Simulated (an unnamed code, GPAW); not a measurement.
## Energy-loss spectra of TaCuP2 (model structure) at finite momentum

What would EELS show for TaCuP2 (model structure) at finite q? The cell was made here by substitution or stacking, whether or not such a phase is known. It was built so: All N replaced by P in the R-3m structure of TaCuN2. The cell is first relaxed with the unnamed code.

Method: DFT, PBE, plane-wave PAW (GPAW data sets), scalar-relativistic, RPA, finite momentum transfer, in GPAW 26.7.0.

Most raw output is cut from this account.

**1. Starting point**

It takes space group R-3m (No. 166, trigonal). The conventional cell has a = 3.594 Å, b = 3.594 Å, c = 19.983 Å, α = 90.00°, β = 90.00°, γ = 120.00°. Nearest to Ta lie 6 P at 2.28 Å. Nearest to Cu lie 2 P at 2.38 Å. Nearest to P lie 3 Ta at 2.28 Å and 1 Cu at 2.38 Å. All N replaced by P in the R-3m structure of TaCuN2. Farther neighbours are not listed.

**2. Relaxation**

The structure was built or cut out here, so it is relaxed before any spectrum is computed.

This step: DFT, PBE, plane-wave PAW, default files, scalar-relativistic, relaxation (unnamed code).

input.yaml reads:

```yaml
crystal:
  lattice:
    - [1.7968432415, 1.0374079292, 6.6610018]
    - [-1.7968432415, 1.0374079292, 6.6610018]
    - [0.0, -2.0748158583, 6.6610018]
  atoms:
    - { symbol: Ta, position: [0.5, 0.5, 0.5] }
    - { symbol: Cu, position: [0.0, 0.0, 0.0] }
    - { symbol: P, position: [0.881, 0.881, 0.881] }
    - { symbol: P, position: [0.119, 0.119, 0.119] }
kpoints:
  mp_grid: { grid: [7, 7, 7] }
scf:
  occupations: { method: fermi_dirac, width: 0.05 }
hamiltonian:
  xc: pbe
output:
  forces: true
  stress: true
relax:
  f_tol: 0.02
  max_steps: 50
  cell: {}
```

The run is started by

```
$ dft run input.yaml --threads 1 --pin off --max-ram 4096MiB --backend cpu --events-out ev --progress --plain --runs-dir out
```

It took 66 s on 1 thread of Arm Neoverse V1, shared host; peak memory 0.4 GiB.

Step by step:

```tsv
step	energy less that of the first step (eV)	largest force component (eV/Å)	pressure (GPa)	volume (Å³)
1	0.0000	7.3471	30.61	74.50
2	-2.7931	3.3359	8.21	80.70
3	-3.6450	0.0569	0.10	80.79
4	-3.7179	0.0036	-1.81	81.23
5	-3.9490	0.5046	-4.46	77.75
6	-4.1160	0.3234	-3.03	72.21
7	-4.1337	0.1915	0.78	70.21
8	-4.1349	0.0995	0.14	69.57
9	-4.1371	0.0045	0.05	70.12
10	-4.1371	0.0007	0.00	70.12
11*	-4.1545	0.0015	0.36	70.12
12	-4.1552	0.0040	0.02	70.14
13	-4.1552	0.0000	0.00	70.13
14*	-4.1553	0.0000	0.00	70.13
```

Relaxation steps marked * repeat the geometry before them on a plane-wave basis chosen anew for their cell, so energy and pressure can jump there.

Forces are held to the 12 operations that the run works with; a distortion that breaks them can't arise in this run.

```tsv
cell as run	before	after	change
a (Å)	6.977	8.049	+15.4 %
b (Å)	6.977	8.049	+15.4 %
c (Å)	6.977	8.049	+15.4 %
α (°)	29.85	23.04	-22.8 %
β (°)	29.85	23.04	-22.8 %
γ (°)	29.85	23.04	-22.8 %
volume (Å³/atom)	18.62	17.53	-5.9 %
```

The atoms that moved most (Å, as changes of fractional coordinates times the final cell):

```tsv
atom	dx	dy	dz	length
P3	0.000	0.000	0.583	0.583
P4	0.000	0.000	-0.583	0.583
```

Final coordinates:

```xyz
4
Lattice="1.6078 0.9283 7.8320 -1.6078 0.9283 7.8320 0.0000 -1.8565 7.8320" Properties=species:S:1:pos:R:3 pbc="T T T"
Ta    0.0000    0.0000   11.7480
Cu    0.0000    0.0000    0.0000
P     0.0000    0.0000   21.2833
P     0.0000    0.0000    2.2127
```

The relaxation ends with a largest force component of 1.1e-5 eV/Å and a pressure of 0.00 GPa.

**3. Ground state**

First the ground state: is it a metal or has it a gap?

This step: DFT, PBE, plane-wave PAW (GPAW data sets), scalar-relativistic, ground state (GPAW 26.7.0).

gs.py reads:

```python
from ase import Atoms
from ase.dft.bandgap import bandgap
from gpaw import GPAW, PW, FermiDirac

atoms = Atoms(['Ta', 'Cu', 'P', 'P'],
              cell=[[1.607793327098, 0.928259910201, 7.831980853900],
                    [-1.607793327098, 0.928259910201, 7.831980853900],
                    [0.000000000000, -1.856519820402, 7.831980853900]],
              scaled_positions=[[0.500000000000, 0.500000000000, 0.500000000000],
                                [0.000000000000, 0.000000000000, 0.000000000000],
                                [0.905827552900, 0.905827552900, 0.905827552900],
                                [0.094172447100, 0.094172447100, 0.094172447100]],
              pbc=[True, True, True])
atoms.calc = GPAW(mode=PW(500), xc='PBE', kpts={'size': (8, 8, 8), 'gamma': True},
                  occupations=FermiDirac(0.05), maxiter=150, txt='gs.txt')
print('energy (eV)', atoms.get_potential_energy())
print('Fermi level (eV)', atoms.calc.get_fermi_level())
print('valence electrons', atoms.calc.get_number_of_electrons())
print('gap (eV)', bandgap(atoms.calc, output=None)[0])
print('direct gap (eV)', bandgap(atoms.calc, direct=True, output=None)[0])
atoms.calc.write('gs.gpw')
```

The run is started by

```
$ OMP_NUM_THREADS=1 python gs.py
```

Numbers from this step:

```
energy       : -25.16 eV
Fermi energy : 7.618 eV
electrons    : 34
```

There are states at the Fermi level within the smearing, so the occupations stay smeared.

**4. Bands for the response**

The response needs many more empty bands than the density does.

This step: DFT, PBE, plane-wave PAW (GPAW data sets), scalar-relativistic, bands at fixed density (GPAW 26.7.0).

nscf.py reads:

```python
from ase.dft.bandgap import bandgap
from gpaw import GPAW, FermiDirac

calc = GPAW('gs.gpw').fixed_density(kpts={'size': (11, 11, 11), 'gamma': True}, nbands=58, convergence={'bands': 52},
                                    occupations=FermiDirac(0.05), txt='nscf.txt')
print('gap (eV)', bandgap(calc, output=None)[0])
print('direct gap (eV)', bandgap(calc, direct=True, output=None)[0])
print('top band over the Fermi level (eV)', min(calc.get_eigenvalues(kpt=k)[51] for k in range(len(calc.get_ibz_k_points()))) - calc.get_fermi_level())
calc.write('full.gpw', mode='all')
```

The run is started by

```
$ OMP_NUM_THREADS=1 python nscf.py
```

**5. Loss at finite momentum**

The inverse dielectric function at finite momentum is what electrons and inelastic X-rays measure.

This step: DFT, PBE, plane-wave PAW (GPAW data sets), scalar-relativistic, RPA, finite momentum transfer (GPAW 26.7.0).

eels.py reads:

```python
import numpy as np
from gpaw.response.df import DielectricFunction

df = DielectricFunction('full.gpw', frequencies={'type': 'nonlinear', 'domega0': 0.03, 'omega2': 8},
                        ecut=60,
                        eta=0.1,
                        nbands=52,
                        txt='df.txt')
for i, q_c in enumerate([[0.0909090909, 0.0000000000, 0.0000000000], [0.2727272727, 0.0000000000, 0.0000000000], [0.5454545455, 0.0000000000, 0.0000000000]]):
    df.get_eels_spectrum(xc='RPA', q_c=np.array(q_c), filename=f'eels_{i}.csv')
```

The run is started by

```
$ OMP_NUM_THREADS=1 python eels.py
```

Read-outs, printed or worked out from the files:

```
centre of weight of the strongest loss peak in the window : 20.86 eV
```

|q| = 0.21 Å⁻¹. The momentum lies along (0.86, 0.50, 0.12); shown as far as the bands summed reach, 27 eV; sum at mesh points, not converged in k. Loss function −Im 1/ε(q,E), q = 0.21 Å⁻¹ against energy loss; read off at these points:

```tsv
energy loss (eV)	loss function −Im 1/ε(q,E), q = 0.21 Å⁻¹
0.00	0
0.50	0.0141
1.00	0.0266
1.50	0.0256
2.00	0.0383
2.50	0.0532
3.00	0.0682
3.50	0.0919
4.00	0.118
4.50	0.128
5.00	0.134
5.50	0.131
6.00	0.140
6.50	0.157
7.00	0.184
7.50	0.205
8.00	0.215
8.50	0.209
9.00	0.233
9.50	0.225
10.00	0.271
10.50	0.335
11.00	0.354
11.50	0.390
12.00	0.438
12.50	0.493
13.00	0.508
13.50	0.584
14.00	0.633
14.50	0.720
15.00	0.807
15.50	0.859
16.00	1.03
16.50	1.26
17.00	1.32
17.50	1.44
18.00	1.47
18.50	1.75
19.00	1.98
19.50	2.17
20.00	2.40
20.31	2.45
20.50	2.41
21.00	2.37
21.50	2.29
22.00	2.26
22.50	2.19
23.00	1.92
23.50	1.79
24.00	1.46
24.50	1.25
25.00	1.03
25.50	0.888
26.00	0.747
26.50	0.662
```

The loss function −Im 1/ε(q,E), q = 0.21 Å⁻¹ has its highest peak at 20.3 eV.

**6. Outcome**

```yaml
centre_of_weight_of_the_strongest_loss_peak_in_the_window: 20.9 eV
```

**Reading.** At q = 0.21 Å⁻¹ the loss function has distinct maxima near 20.3 eV. Heights and fine structure depend on the k-mesh and the broadening typed. Spin-orbit coupling is left out although heavy atoms are present. The window ends at 27 eV, and stronger loss can lie above it. 

[Machine, clock and banner lines and Python warnings are left out of the logs.]

[Logs are printed without paths, hosts, clocks, repeated set-up lines and the standing remarks that a program may print on its own settings, such as how far it seeks lower states.]

[Hosts, paths, dates, database ids (printed as entryN), source tags and the programs' standing remarks are cut or masked in the printed files.]
